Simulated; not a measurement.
# LaF3 after a short run at 300 K: unfolded bands, part 3 of 3

How much of the parent's band structure survives atomic motion in LaF3 after a short run at 300 K? Spin–orbit coupling is left out of the bands unless a step names it.

DFT, LDA+U, plane-wave PAW, default files, scalar-relativistic.

So far, gap on the k-mesh (eV): step 3 (unfolding onto the small cell) 5.19.

## (4) The host crystal

System of this step: LaF3. It takes space group I4/mmm (No. 139, tetragonal). The conventional cell has a = 3.769 Å, b = 3.769 Å, c = 6.576 Å, α = 90.00°, β = 90.00°, γ = 90.00°. La has 12 F at 2.50 to 2.67 Å nearest. F has 8 F at 2.50 Å and 4 La at 2.67 Å nearest. F has 4 La at 2.50 Å and 4 F at 2.50 Å nearest. Farther neighbours and most contacts between anions are not listed.

The perfect host is the reference for the supercell.

input.yaml reads:

```yaml
crystal:
  lattice:
    - [-1.8845, 1.8845, 3.288]
    - [1.8845, -1.8845, 3.288]
    - [1.8845, 1.8845, -3.288]
  atoms:
    - { symbol: La, position: [0.0, 0.0, 0.0] }
    - { symbol: F, position: [0.5, 0.5, 0.0] }
    - { symbol: F, position: [0.75, 0.25, 0.5] }
    - { symbol: F, position: [0.25, 0.75, 0.5] }
kpoints:
  mp_grid: { grid: [10, 10, 10] }
  band_path:
    path:
      - [0.0, 0.0, 0.0]
      - [0.0, 0.0, 0.5]
      - [0.25, 0.25, 0.25]
      - [0.0, 0.5, 0.0]
      - [0.0, 0.0, 0.0]
      - [0.5, 0.5, -0.5]
      - [0.332124, 0.667876, -0.332124]
    npoints: 11
scf:
  occupations: { method: fermi_dirac, width: 0.02 }
  n_extra_bands: 12
hamiltonian:
  xc: lda
  pseudopotentials: { kind: paw }
  hubbard: [{ species: La, l: f, u_eff: 6 }]
output:
  forces: true
  stress: true
  dos:
    projected: true
    de: 0.05
    e_range: [-30, 12]
    nscf_kmesh: { grid: [14, 14, 14] }
  fatbands: true
```

Started as:

```
dft run input.yaml --threads 4 --pin off --max-ram 12288MiB --backend cpu --events-out ev --progress --plain --runs-dir out
```

Numbers of over 12 decimals in the logs are rounded to 6 here.

Output:

```text
[...]
Crystal: 4 atoms, lattice volume = 46.707 Å³
Basis set: ecut = 420 eV, 903 PW (Γ)
Bands: 28, of which v1, the nominal top of the filled ones, is band 16 counted from 1 (15 counted from 0)
Symmetry: 16 space group operations
[...]
k-points: 102 of 1000
[...]
SCF iter   1: F=—  HF=-8466.541065 eV  |F-HF|=—  |Δ(HF+E_count)|=         —  Δρ=1.24e-1  dr2=6.14e0  ethr=3.10e-3  ⟨swp⟩=6.0  Hψ=11653  notcnv=0
[...]
SCF iter   8: F=-8464.967040 eV  HF=-8464.967040 eV  |F-HF|=8.37e-8  |Δ(HF+E_count)|=   1.36e-7  Δρ=1.16e-5  dr2=8.90e-8  ethr=3.13e-10  ⟨swp⟩=10.3  Hψ=14000  notcnv=0
SCF 1 converged in 8 iterations: F = -8464.967040 eV  dr2 = 8.90e-8
[...]
SCF converged after 8 iterations
Free energy (F): -8464.967040 eV
[...]
Internal energy: -8464.967040 eV  (E = F + TS)
E sigma→0 (E₀):  -8464.967040 eV
Fermi energy:    11.412625 eV
[...]
--- Stress (GPa, compression-positive) ---
        1.406898       0.000000       0.000000
        0.000000       1.406898       0.000000
       -0.000000      -0.000000       0.907812
  P = ⅓ Tr σ = 1.2405 GPa (12.405 kbar)
--- Band table (eV; the first three rows and the last of 102) ---
  k-point 0: bands = [... 12 lower, 6.5028, 8.4189, 8.4189, 8.7099, 14.5836, 16.3218, 16.8265, 16.8980, ... 8 higher]
  k-point 1: bands = [... 12 lower, 6.6618, 8.0919, 8.3913, 8.6465, 14.8793, 16.5752, 16.7569, 16.8259, ... 8 higher]
  k-point 2: bands = [... 12 lower, 7.0390, 7.4314, 8.3114, 8.5158, 15.4473, 16.6875, 16.8196, 16.8262, ... 8 higher]
  k-point 101: bands = [... 12 lower, 7.0878, 7.8422, 7.8604, 7.8604, 14.0456, 15.2120, 16.7215, 16.7948, ... 8 higher]
Occupation matrices written to <dir>
```

Elapsed: 4 s, on 4 threads of AMD EPYC 9R14 (Zen 4), shared host; peak memory 0.61 GiB; 14 s of CPU time.

Numbers from this step:

* free energy: -8464.9670 eV
* Fermi energy: 11.41 eV
* symmetry operations: 16
* pressure: 1.241 GPa
* gap on the k-mesh: 5.298 eV
* gap on the path: 5.298 eV
* least direct gap on the path: 5.874 eV
* valence top on path: 0 eV

Electronic bands along the path, in eV, zero at the valence-band maximum; v1 is the highest filled band, c1 the lowest empty one:

```csv
point,v4,v3,v2,v1,c1
Γ,-2.25,-0.33,-0.33,-0.04,5.84
0.45 of the way,-1.60,-1.47,-0.46,-0.25,6.86
X,-1.25,-1.13,-0.47,0.00,7.43
0.55 of the way,-1.27,-1.07,-0.64,-0.08,7.43
P,-1.28,-0.89,-0.89,-0.14,7.43
0.45 of the way,-1.48,-0.98,-0.82,-0.14,7.82
N,-1.73,-1.30,-1.06,-0.21,7.60
0.45 of the way,-1.99,-1.00,-0.71,-0.15,7.01
Γ,-2.25,-0.33,-0.33,-0.04,5.84
0.45 of the way,-1.85,-0.65,-0.65,-0.59,6.33
M,-1.66,-0.91,-0.89,-0.89,5.30
0.45 of the way,-1.77,-0.96,-0.88,-0.74,5.73
S,-1.92,-1.02,-0.73,-0.31,6.98
```

Of the projections kept (La p, La d, La f, F p, not projected), the largest for each band there; the rest of the weight can lie on other orbitals:

```
point        v4        v3        v2        v1         c1
    Γ  F p 0.96  F p 0.97  F p 0.97  F p 0.98  La d 0.96
    X  F p 0.98  F p 0.95  F p 0.98  F p 0.98  La d 0.81
    P  F p 0.98  F p 0.94  F p 0.94  F p 0.99  La d 0.71
    N  F p 0.93  F p 0.89  F p 0.92  F p 0.98  La d 0.80
    Γ  F p 0.96  F p 0.97  F p 0.97  F p 0.98  La d 0.96
    M  F p 0.94  F p 0.98  F p 0.97  F p 0.97  La d 0.90
```

The DOS has structure finer than the step of the table below, so its rows give means over 2 eV, whole bins alone (the curve runs from -22.8 to 8.70 eV). Peaks (eV: height): total -20.9: 9.23, -13.0: 10.8, -0.2: 9.41, 8.2: 41.6; F 2p -2.4: 5.24, -1.8: 5.31, -1.0: 8.14, -0.2: 9.22; La 5p -13.0: 10.00, -12.6: 6.90; La 5d -3.5: 0.737, 7.6: 2.94; La 6p -2.5: 0.252, -1.8: 0.144, -1.0: 0.0750, -0.1: 0.0403.

Table of DOS by E, zero at the valence-band maximum; means over each step; 7 of 8 lines; values in states/eV/cell:

```
E (eV)    total     F 2p   La 5p    La 5d    La 6p     F 2s    La 6s
   -20     2.73  0.00943  0.0548    0.169        0     2.41   0.0773
   -18  0.00124        0       0   2.6e-5        0  0.00119   1.7e-5
   -16        0        0       0        0        0        0        0
   -14     1.04   0.0660   0.955  0.00523        0   0.0131   4.0e-4
   -12     1.96   0.0735    1.80  0.00573        0   0.0780  0.00130
   -10        0        0       0        0        0        0        0
    -8        0        0       0        0        0        0        0
    -6        0        0       0        0        0        0        0
    -4     2.39     1.99       0    0.283   0.0379   0.0151   0.0437
    -2     4.29     3.93       0    0.166   0.0991   0.0147   0.0258
     0     2.31     2.23       0   0.0405   0.0175  0.00484  0.00432
     2        0        0       0        0        0        0        0
     4        0        0       0        0        0        0        0
     6    0.374   0.0193       0    0.304  0.00108   0.0165  0.00167
```

The spectra weight each projected shell by its atomic cross section (Dirac–Hartree–Slater) and angular factor, for linear light with the analyser at 54.7° from the polarisation. Broadening, on top of any smearing of the DOS itself: a Gaussian of 0.6 eV and a Lorentzian of 0.1 eV plus 0 times the binding energy (full widths), Fermi edge at 300 K. Curves are cut 10 eV under the photon energy, above any shell that the free atom's threshold puts out of reach, or at the lower edge of the window: 11.2 eV at 21.2 eV, 22.8 eV at 150 eV, 22.8 eV at 1486.7 eV, 22.8 eV at 5414.7 eV and 22.8 eV at 5950 eV. Dipole terms alone, which is rough above 3 keV; no background, satellites or final-state effects.

Share of each shell in the spectrum's area (%), by photon energy:

```
shell  21.2 eV  150 eV  1486.7 eV  5414.7 eV  5950 eV
La 5p      0.0     4.9       44.6       69.4     70.7
La 5d      9.2     0.3        4.5        2.6      2.4
La 4f      0.1     2.4        0.7        0.1      0.1
 F 2s      0.0    24.5       39.4       25.3     24.4
 F 2p     90.6    67.8       10.5        1.9      1.7
```

At this level the gap is 5.30 eV on the path.

## (5) Summary of results

| Quantity | Value |
| --- | --- |
| least gap of the main run, on its meshes and path | 5.19 eV |
| valence top among the solved points | 0.00 eV, weight 0.59 at (0.00, 0.00, 0.50) of the small cell's zone |
| conduction bottom among the solved points | 5.19 eV, weight 0.96 at (0.50, 0.50, 0.50) of the small cell's zone |
| weight of the stored levels near the edges (6 eV each way at most) held by levels of under half a state | 55 %, in 32.3 levels a point |
| strongest listed peak within 13 eV of the zero, at 1486.7 eV | 3.4 eV binding, mostly F 2p |
| strongest listed peak within 13 eV of the zero, at 21.2 eV | 2.6 eV binding, mostly F 2p |

**Reading.** In LaF3 after a short run at 300 K, 17 % of the unfolded weight of the stored levels near the edges (6 eV each way at most) lies in levels of weight 0.8 or more, which follow one band of the small cell, and 55 % in levels under 0.5 (counting the strongest levels, 40 or so a point); close or degenerate levels can share a band's weight without a visible splitting, and the cell has a gap of 5.19 eV. At 21.2 eV the valence spectrum has its highest listed peaks within 10.8 eV at 1.2 eV (F 2p), 1.9 eV (F 2p), 2.6 eV (F 2p) and 3.3 eV (F 2p). The shell named is the one with most of the intensity, cross sections included, not always the one with most states there. Spin–orbit coupling is left out, which matters for the heavy atoms here. Semilocal Kohn–Sham gaps are too small. Point labels of the unfolded spectra are those of the small cell's ideal zone; band tables of other cells use their own zones, and a strained cell shifts the points a little. One cell of 16 atoms and one direction of each star were sampled; over many such cells the split levels would merge into broadened bands.

[Logs are printed without paths, hosts, clocks, repeated set-up lines and the standing remarks that a program may print on its own settings, such as how far it seeks lower states.]

[Hosts, paths, dates, database ids (printed as entryN), source tags and the programs' standing remarks are cut or masked in the printed files.]

[Maps of the electrostatic potential energy from the program leave out the sawtooth potential of an applied field or a dipole correction, so their vacuum need not be flat; work functions include it.]
